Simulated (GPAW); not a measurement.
# O K ELNES/XANES of MnH2O2 (Cm) from DFT

How do site, polarisation and core hole shape the O K edge of MnH2O2 (Cm)?

Calculated with GPAW 26.7.0; X-ray absorption from dipole matrix elements to empty bands, plane-wave PAW LDA+U.

### 1. Starting point

Symmetry: Cm, No. 8, monoclinic system. Conventional cell: a = 5.741 Å, b = 3.317 Å, c = 4.626 Å, α = 90.00°, β = 90.11°, γ = 90.00°. Nearest to Mn lie 6 O at 2.19 to 2.20 Å. Nearest to O lie 1 H at 0.97 Å and 3 Mn at 2.19 to 2.20 Å. H has 1 O at 0.97 Å nearest. Nearest to H lie 1 O at 0.97 Å. Farther neighbours and most contacts between anions are not listed.

### 2. Ground state of the crystal

A plain self-consistent run shows whether there is a gap and which moments survive; both decide the set-up of the core-hole run.

scf.py

```python
import numpy as np
from ase import Atoms
from ase.parallel import parprint, paropen
from gpaw import GPAW, PW, FermiDirac, Mixer, MixerDif, setup_paths
from gpaw.test import gen
setup_paths.insert(0, '.')
gen('O', name='nch1s', xcname='LDA', corehole=(1, 0, 0), write_xml=True)
from gpaw.mpi import world
world.barrier()

atoms = Atoms('MnO2H2',
    cell=[[2.87055645, -1.65858663, 0],
     [2.87055645, 1.65858663, 0],
     [-0.00866759, 0, 4.62648823]],
    scaled_positions=[[0.91289782, 0.91289782, 0.02225726],
     [0.2454061, 0.2454061, 0.79023397],
     [0.57925873, 0.57925873, 0.25387189],
     [0.24433749, 0.24433749, 0.58113254],
     [0.57868567, 0.57868567, 0.46290034]],
    magmoms=[4.0, 0.0, 0.0, 0.0, 0.0],
    pbc=True)
atoms.calc = calc = GPAW(legacy_gpaw=True, mode=PW(500, force_complex_dtype=True), xc='LDA', setups={'Mn': ':d,5', 1: 'nch1s'},
    kpts={'size': (9, 9, 6), 'gamma': True}, occupations=FermiDirac(0.05),
    charge=0, mixer=MixerDif(0.05, 8, 50), maxiter=150,
    convergence={'density': 0.0001, 'eigenstates': 1e-6}, txt='scf.txt')
energy = atoms.get_potential_energy() + calc.get_reference_energy()
ef = calc.get_fermi_level()
out = dict(energy=energy, fermi=ef, forces=atoms.get_forces().tolist(), magmoms=atoms.get_magnetic_moments().tolist())
parprint(f'all-electron energy {energy:.4f} eV, Fermi level {ef:.4f} eV')
ev = np.array([[calc.get_eigenvalues(k, s) for k in range(len(calc.get_ibz_k_points()))] for s in range(calc.get_number_of_spins())])
out['homo'], out['lumo'], out['counts'] = ev[ev < ef].max(), ev[ev > ef].min(), sorted(set((ev < ef).sum((0, 2)).tolist()))
out['filled'] = (ev[:, 0] < ef).sum(1).tolist()
import json
with paropen('out.json', 'w') as f:
    json.dump(out, f)
```

Started as:

```console
$ OMP_NUM_THREADS=1 mpirun -n 4 gpaw python scf.py
```

Numbers of over 12 decimals in the logs are rounded to 6 here.

The log of the run:

```text
Input parameters:
  convergence: {density: 0.0001,
                eigenstates: 1e-06}
  kpts: {gamma: True,
         size: (9, 9, 6)}
  maxiter: 150
  mixer: {backend: pulay,
          beta: 0.05,
          method: difference,
          nmaxold: 8,
          weight: 50}
  mode: {ecut: 500.0,
         force_complex_dtype: True,
         name: pw}
  occupations: {fixmagmom: False,
                name: fermi-dirac,
                width: 0.05}
  setups: {1: nch1s,
           Mn: :d,5}

Initialize ...

[... PAW data sets ...]

Reference energy: -35535.546027  # eV

Spin-polarized calculation.
Initial magnetic moment: 4.000000

[... convergence settings ...]
Symmetries present (total): 2
  [... symmetry matrices ...]

486 k-points: 9 x 9 x 6 Monkhorst-Pack grid + [0.000000,0.000000,1/12]
140 k-points in the irreducible part of the Brillouin zone
       k-points in crystal coordinates                weights
   0:     0.00000000    0.00000000    0.00000000          1/486
   1:     0.00000000    0.00000000    0.16666667          2/486
   2:     0.00000000    0.00000000    0.33333333          2/486
   3:     0.00000000    0.00000000    0.50000000          1/486
   4:     0.11111111   -0.11111111    0.00000000          2/486
   5:     0.11111111   -0.11111111    0.16666667          4/486
   6:     0.11111111   -0.11111111    0.33333333          4/486
   7:     0.11111111   -0.11111111    0.50000000          2/486
   8:     0.11111111    0.00000000   -0.33333333          4/486
   9:     0.11111111    0.00000000   -0.16666667          4/486
          ...
 139:     0.44444444    0.44444444    0.50000000          2/486

Wave functions: Plane wave expansion
  Cutoff energy: 500.000 eV
  Number of coefficients (min, max): 1090, 1134
  Pulay-stress correction: 0.000000 eV/Ang^3 (de/decut=0.000000)
  Using FFTW library
  Wavefunction extrapolation:
    Improved wavefunction reuse through dual PAW basis

Occupation numbers: Fermi-Dirac:
  width: 0.0500  # eV

Eigensolver
   Davidson(niter=2)

Densities:
  Coarse grid: 18*18*24 grid
  Fine grid: 36*36*48 grid
  Total Charge: 0.000000

Density mixing:
  Method: difference
  Backend: pulay
  Linear mixing parameter: 0.05
  old densities: 8
  Width of damping distribution: 1.1
  Damping of long wavelength oscillations: 50

[... Hamiltonian set-up ...]
Number of atoms: 5
Number of atomic orbitals: 23
Number of bands in calculation: 23
Number of valence electrons: 29
Bands to converge: occupied

... initialized

Initializing position-dependent things.

Density initialized from atomic densities
Creating initial wave functions:
  23 bands from LCAO basis set

       O

       H   H
            O

                Mn

Atomic positions and initial magnetic moments

Positions:
   0 Mn     5.240857    0.000000    0.102973    ( 0.0000,  0.0000,  4.0000)
   1 O      1.402055   -0.000000    3.656008    ( 0.0000,  0.0000,  0.0000)
   2 O      3.323389   -0.000000    1.174535    ( 0.0000,  0.0000,  0.0000)
   3 H      1.397732    0.000000    2.688603    ( 0.0000,  0.0000,  0.0000)
   4 H      3.318288    0.000000    2.141603    ( 0.0000,  0.0000,  0.0000)

Unit cell:
           periodic     x           y           z      points  spacing
  1. axis:    yes    2.870556   -1.658587    0.000000    18     0.1596
  2. axis:    yes    2.870556    1.658587    0.000000    18     0.1596
  3. axis:    yes   -0.008668    0.000000    4.626488    24     0.1928

  Lengths:   3.315268   3.315268   4.626496
  Angles:   90.092943  90.092943  60.038019

Effective grid spacing dv^(1/3) = 0.1783

iter:   1   -35.626875                   +4.0023
iter:   2   -35.531244   -0.79  -0.96    +4.7007
iter:   3   -33.607982   -1.11  -1.01    +4.9442
iter:   4   -33.600026   -2.71  -1.40    +4.9535
iter:   5   -33.562204   -1.96  -1.41    +4.9897
iter:   6   -33.523073   -2.35  -2.27    +4.9835
iter:   7   -33.495568   -2.91  -2.09    +5.0027
iter:   8   -33.498589   -3.92  -2.78    +4.9983
iter:   9   -33.504033c  -3.64  -2.81    +4.9992
iter:  10   -33.498017c  -3.42  -2.69    +4.9996
iter:  11   -33.498178c  -4.73  -3.26    +4.9998
iter:  12   -33.497835c  -5.01  -3.35    +5.0003
iter:  13   -33.498004c  -5.81  -3.95    +5.0000
iter:  14   -33.498004c  -7.13c -4.10c   +5.0000

Converged after 14 iterations.

Dipole moment: (3.293302, -0.000000, -1.794594) |e|*Ang

Total magnetic moment: (0.000000, 0.000000, 4.999996)
Local magnetic moments:
   0 Mn ( 0.000000,  0.000000,  4.541729)
   1 O  ( 0.000000,  0.000000,  0.045440)
   2 O  ( 0.000000,  0.000000,  0.045454)
   3 H  ( 0.000000,  0.000000,  0.003222)
   4 H  ( 0.000000,  0.000000,  0.003224)

Energy contributions relative to reference atoms: (reference = -35535.546027)

Kinetic:        +42.466778
Potential:      -38.139487
External:        +0.000000
XC:             -37.898712
Entropy (-ST):   -0.000000
Local:           +0.073417
SIC:             +0.000000
--------------------------
Free energy:    -33.498004
Extrapolated:   -33.498004

Spin contamination: 0.000000 electrons
Showing only first 2 kpts
                      Up                     Down
 Kpt  Band  Eigenvalues  Occupancy  Eigenvalues  Occupancy
  0    12      0.23642    1.00000      5.30916    0.00000
  0    13      1.08559    1.00000      8.71974    0.00000
  0    14      1.08587    1.00000      8.80234    0.00000
  0    15      2.97308    1.00000      8.80563    0.00000

  1    12      0.22759    1.00000      5.67534    0.00000
  1    13      1.03922    1.00000      8.50081    0.00000
  1    14      1.04144    1.00000      8.77862    0.00000
  1    15      3.03755    1.00000      8.78197    0.00000

Fermi level: 4.08998

Gap: 1.675 eV
Transition (v -> c):
  (s=0, k=3, n=16, [0.00, 0.00, 0.50]) -> (s=0, k=0, n=17, [0.00, 0.00, 0.00])
Direct/indirect transitions are different
Direct gap: 1.887 eV
Transition at: (s=0, k=0, n=16, [0.00, 0.00, 0.00])

Forces in eV/Ang:
  0 Mn   -0.02212    0.00000   -0.00977
  1 O     0.01103    0.00000    0.73173
  2 O     0.01183    0.00000   -0.74541
  3 H     0.00214    0.00000   -0.77688
  4 H    -0.00277    0.00000    0.79770
Scalar-relativistic atomic LDA calculation for O (Oxygen, Z=8)
Core hole in 1s state (1s occupation: 2.0)
300 radial gridpoints.
|------------------------------------------------|
|------------------------------------------------|
[... the atom generator's iteration count ...]

Energy contributions:
-------------------------
Kinetic:      +74.266897
XC:            -7.772280
Potential:   -141.018865
-------------------------
Total:        -74.524248

state      eigenvalue         ekin         rmax
-----------------------------------------------
1s^2.0 :   -18.772897    28.821965        0.130
2s^2.0 :    -0.872866     3.204810        0.874
2p^4.0 :    -0.337925     2.553337        0.813
-----------------------------------------------
(units: Bohr and Hartree)

Generating PAW setup
Kinetic energy of the core from tauc = 57.689706
Cutoffs:
rc(s)=1.300
rc(p)=1.130
rc(d)=1.170
rc(vbar)=1.300
rc(comp)=1.260
rc(nct)=1.300

Kinetic energy of the core states: 57.643930
Charge: 0.0
Core electrons: 2.0
Valence electrons: 6.0
Pseudo-core charge: 0.000776
Shape function alpha=6.299
Pseudo-electron charge 5.666261
state    eigenvalue         norm
--------------------------------
2s(2) :    -0.872866     1.079797
*s    :     0.127134
2p(4) :    -0.337925     0.876472
*p    :     0.662075
*d    :     0.000000
--------------------------------

Diagonalizing with gridspacing h=0.050

state   all-electron     PAW
-------------------------------
2s:      -0.872866    -0.873954
2p:      -0.337925    -0.341740
*d:                    0.050276
*f:                    0.077289
-------------------------------
all-electron energy -35569.0440 eV, Fermi level 4.0900 eV
```

The job ended after 32 s (4 MPI ranks of Intel Xeon Platinum 8488C (Sapphire Rapids), shared host; peak memory 0.24 GiB).

The mesh shows a gap of 1.67 eV, so the hole is first treated in a charged cell, without the excited electron.

Site moments (μB): 4.54, 0.04, 0.04, 0.00, 0.00.

### 3. Spectrum without a core hole, O atom 2

This cheap baseline ignores the attraction of the hole: it shows the absorber's empty states as they are in the ground state. The data set with a hole of occupation 0 only carries the core orbital.

The absorber has 1 H at 0.97 Å and 3 Mn at 2.19 Å (distorted tetrahedral, site symmetry m).

xas.py

```python
import numpy as np
from ase import Atoms
from ase.parallel import parprint, paropen
from gpaw import GPAW, PW, FermiDirac, Mixer, MixerDif, setup_paths
from gpaw.test import gen
setup_paths.insert(0, '.')
gen('O', name='nch1s', xcname='LDA', corehole=(1, 0, 0), write_xml=True)
from gpaw.mpi import world
world.barrier()

atoms = Atoms('MnO2H2',
    cell=[[2.87055645, -1.65858663, 0],
     [2.87055645, 1.65858663, 0],
     [-0.00866759, 0, 4.62648823]],
    scaled_positions=[[0.91289782, 0.91289782, 0.02225726],
     [0.2454061, 0.2454061, 0.79023397],
     [0.57925873, 0.57925873, 0.25387189],
     [0.24433749, 0.24433749, 0.58113254],
     [0.57868567, 0.57868567, 0.46290034]],
    magmoms=[4.0, 0.0, 0.0, 0.0, 0.0],
    pbc=True)
atoms.calc = calc = GPAW(legacy_gpaw=True, mode=PW(500, force_complex_dtype=True), xc='LDA', setups={'Mn': ':d,5', 1: 'nch1s'},
    kpts={'size': (9, 9, 6), 'gamma': True}, occupations=FermiDirac(0.02),
    charge=0, mixer=MixerDif(0.05, 8, 50), maxiter=150,
    convergence={'density': 0.0001, 'eigenstates': 1e-6}, txt='scf.txt')
energy = atoms.get_potential_energy() + calc.get_reference_energy()
ef = calc.get_fermi_level()
out = dict(energy=energy, fermi=ef, forces=atoms.get_forces().tolist(), magmoms=atoms.get_magnetic_moments().tolist())
parprint(f'all-electron energy {energy:.4f} eV, Fermi level {ef:.4f} eV')
ev = np.array([[calc.get_eigenvalues(k, s) for k in range(len(calc.get_ibz_k_points()))] for s in range(calc.get_number_of_spins())])
out['homo'], out['lumo'], out['counts'] = ev[ev < ef].max(), ev[ev > ef].min(), sorted(set((ev < ef).sum((0, 2)).tolist()))
out['filled'] = (ev[:, 0] < ef).sum(1).tolist()

from ase.units import Ha
from gpaw.xas import dipole_matrix_elements
nb = int(calc.get_number_of_electrons() / 2) + 35
top = nb
nscf = calc.fixed_density(kpts={'size': (5, 5, 3), 'gamma': True},
    convergence={'eigenstates': 1.0}, txt='nscf.txt')
nscf.diagonalize_full_hamiltonian(nbands=nb)
cell = atoms.cell.array
ops = [cell.T @ U.T @ np.linalg.inv(cell.T) for U in nscf.wfs.kd.symmetry.op_scc]
filled = [17, 12]  # bands filled in the ground state, by spin
E = np.arange(-25, 34, 0.1)
fwhm = np.interp(E, [4, 25], [0.9, 3.5])
Y, X, zero, highest = 0, 0, 1e9, 1e9
for spin in range(nscf.get_number_of_spins()):
    wfs = nscf.wfs
    mine = wfs.bd.get_slice()  # this rank's bands
    A = dipole_matrix_elements(wfs.setups[1])
    eps = np.zeros((wfs.kd.nibzkpts, nb))
    d = np.zeros((3, A.shape[1], wfs.kd.nibzkpts, nb), complex)
    for kpt in wfs.kpt_u:
        if kpt.s == spin and 1 in kpt.P_ani:
            eps[kpt.k, mine] = kpt.eps_n * Ha
            d[:, :, kpt.k, mine] = (kpt.weight * wfs.nspins / 2) ** 0.5 * np.inner(A, kpt.P_ani[1])
    world.sum(eps)
    world.sum(d)
    T = np.einsum('amkn,bmkn->abkn', d, d.conj()).real
    T = sum(np.einsum('ai,ijkn,bj->abkn', R, T, R) for R in ops) / len(ops)
    empty = np.ones_like(eps, bool) & (np.arange(nb) >= filled[spin])
    zero, highest = min(zero, eps[empty].min()), min(highest, eps[:, top - 1].min())
    lines = [(eps, T, empty)] if spin == 0 else lines + [(eps, T, empty)]
for eps, T, empty in lines:
    f = np.einsum('aakn->akn', T).reshape(3, -1)
    x = eps.ravel() - zero
    w = np.interp(x, E, fwhm) / 2.35482
    g = np.exp(-0.5 * ((E[:, None] - x) / w) ** 2) / (w * (2 * np.pi) ** 0.5)
    Y = Y + (f * empty.ravel()) @ g.T
    X = X + (f * ~empty.ravel()) @ g.T
out.update(E=E.round(2).tolist(), xas=Y.tolist(), xes=X.tolist(), zero=zero, valid=highest - zero, nk=len(eps), nb=nb)
for i in range(0, len(E), 10):
    parprint(f'{E[i]:7.2f}', *(f'{v:10.3e}' for v in Y[:, i]))
import json
with paropen('out.json', 'w') as f:
    json.dump(out, f)
```

Started as:

```console
$ OMP_NUM_THREADS=1 mpirun -n 4 gpaw python xas.py
```

The log of the run:

```text
Input parameters:
  convergence: {density: 0.0001,
                eigenstates: 1e-06}
  kpts: {gamma: True,
         size: (9, 9, 6)}
  maxiter: 150
  mixer: {backend: pulay,
          beta: 0.05,
          method: difference,
          nmaxold: 8,
          weight: 50}
  mode: {ecut: 500.0,
         force_complex_dtype: True,
         name: pw}
  occupations: {fixmagmom: False,
                name: fermi-dirac,
[...]
2s:      -0.872866    -0.873954
2p:      -0.337925    -0.341740
*d:                    0.050276
*f:                    0.077289
-------------------------------
all-electron energy -35569.0440 eV, Fermi level 3.8753 eV
 -25.00 2.088e-251 1.851e-251 3.860e-252
 -24.00 1.138e-241 1.013e-241 2.194e-242
 -23.00 3.946e-232 3.531e-232 7.966e-233
 -22.00 8.717e-223 7.835e-223 1.848e-223
[...]
32.00  1.148e-04  1.150e-04  1.308e-04
  33.00  1.162e-04  1.163e-04  1.610e-04
[key lines of the parts left out:]
Converged after 14 iterations.
Dipole moment: (3.293302, -0.000000, -1.794594) |e|*Ang
Free energy:    -33.498004
Fermi level: 3.87532
```

The job ended after 61 s (4 MPI ranks; peak memory 0.41 GiB; 4 min of CPU time).

The O K spectrum, O atom 2, no core hole (energy from the lowest empty level; intensity scaled to a mean of 1 over the first 20 eV; polarised curves are means over the symmetry-equivalent atoms):

| E (eV) | isotropic | ε ∥ x | ε ∥ z |
| --- | --- | --- | --- |
| -2.00 | 0.00 | 0.00 | 0.00 |
| -1.25 | 0.00 | 0.00 | 0.00 |
| -0.50 | 0.00 | 0.00 | 0.00 |
| 0.25 | 0.00 | 0.00 | 0.01 |
| 1.00 | 0.07 | 0.06 | 0.08 |
| 1.75 | 0.28 | 0.26 | 0.33 |
| 2.50 | 0.47 | 0.37 | 0.68 |
| 3.25 | 0.95 | 1.08 | 0.67 |
| 4.00 | 1.26 | 1.39 | 1.01 |
| 4.75 | 1.04 | 1.04 | 1.05 |
| 5.50 | 1.84 | 1.95 | 1.61 |
| 6.25 | 2.00 | 1.95 | 2.11 |
| 7.00 | 2.15 | 1.92 | 2.59 |
| 7.75 | 2.18 | 1.78 | 2.96 |
| 8.50 | 1.86 | 1.38 | 2.82 |
| 9.25 | 1.57 | 1.17 | 2.39 |
| 10.00 | 1.40 | 1.03 | 2.15 |
| 10.75 | 1.19 | 0.85 | 1.87 |
| 11.50 | 0.94 | 0.74 | 1.36 |
| 12.25 | 0.85 | 0.86 | 0.83 |
| 13.00 | 0.85 | 1.05 | 0.46 |
| 13.75 | 0.79 | 1.04 | 0.30 |
| 14.50 | 0.65 | 0.84 | 0.28 |
| 15.25 | 0.52 | 0.61 | 0.35 |
| 16.00 | 0.48 | 0.48 | 0.48 |
| 16.75 | 0.52 | 0.45 | 0.66 |
| 17.50 | 0.60 | 0.48 | 0.85 |
| 18.25 | 0.68 | 0.48 | 1.06 |
| 19.00 | 0.75 | 0.47 | 1.29 |
| 19.75 | 0.84 | 0.50 | 1.51 |
| 20.50 | 0.95 | 0.60 | 1.65 |
| 21.25 | 1.04 | 0.73 | 1.64 |
| 22.00 | 1.06 | 0.86 | 1.46 |
| 22.75 | 1.03 | 0.95 | 1.18 |
| 23.50 | 0.97 | 1.01 | 0.90 |
| 24.25 | 0.92 | 1.04 | 0.67 |
| 25.00 | 0.89 | 1.06 | 0.56 |
| 25.75 | 0.89 | 1.06 | 0.54 |
| 26.50 | 0.89 | 1.05 | 0.58 |
| 27.25 | 0.88 | 1.01 | 0.61 |
| 28.00 | 0.83 | 0.94 | 0.62 |
| 28.75 | 0.76 | 0.84 | 0.60 |
| 29.50 | 0.69 | 0.74 | 0.58 |
| 30.25 | 0.65 | 0.68 | 0.58 |
| 31.00 | 0.66 | 0.67 | 0.63 |
| 31.75 | 0.69 | 0.68 | 0.73 |

Main maxima below 24 eV (height): 3.7 eV (1.42), 7.4 eV (2.25) and 21.9 eV (1.06). A K edge sees empty p states; the first features are O p mixed into the empty d states of the Mn neighbours, and the broad ones above probably into the cations' higher empty bands.

The same matrix elements for filled bands give the O K emission of O atom 2 (ground-state approximation; energy from the lowest empty level, largest value 1):

| E (eV) | emission |
| --- | --- |
| -24.00 | 0.00 |
| -23.25 | 0.00 |
| -22.50 | 0.00 |
| -21.75 | 0.00 |
| -21.00 | 0.02 |
| -20.25 | 0.03 |
| -19.50 | 0.00 |
| -18.75 | 0.00 |
| -18.00 | 0.00 |
| -17.25 | 0.00 |
| -16.50 | 0.00 |
| -15.75 | 0.00 |
| -15.00 | 0.00 |
| -14.25 | 0.00 |
| -13.50 | 0.00 |
| -12.75 | 0.00 |
| -12.00 | 0.00 |
| -11.25 | 0.00 |
| -10.50 | 0.02 |
| -9.75 | 0.17 |
| -9.00 | 0.50 |
| -8.25 | 0.40 |
| -7.50 | 0.21 |
| -6.75 | 0.34 |
| -6.00 | 0.46 |
| -5.25 | 0.87 |
| -4.50 | 0.94 |
| -3.75 | 0.50 |
| -3.00 | 0.19 |
| -2.25 | 0.26 |
| -1.50 | 0.11 |
| -0.75 | 0.00 |
| 0.00 | 0.00 |
| 0.75 | 0.00 |
| 1.50 | 0.00 |
| 2.25 | 0.00 |
| 3.00 | 0.00 |

Emission maxima: -8.8 eV (0.53), -4.8 eV (1.00) and -2.4 eV (0.26).

[end of part 1 of 4]

[Banner, clock and machine lines of the logs are left out without a mark of their own.]

[Logs are printed without paths, hosts, clocks, repeated set-up lines and the standing remarks that a program may print on its own settings, such as how far it seeks lower states.]

[Hosts, paths, dates, database ids (printed as entryN), source tags and the programs' standing remarks are cut or masked in the printed files.]

[Lists of maxima count a maximum above −3 eV only where it reaches 4 % of the highest in the window and stands out from its surroundings by 2 % of it (1.5 % where it reaches 55 %); shoulders and weaker maxima are passed over, and of the rest the first, up to two pre-edge ones and the few strongest are named.]
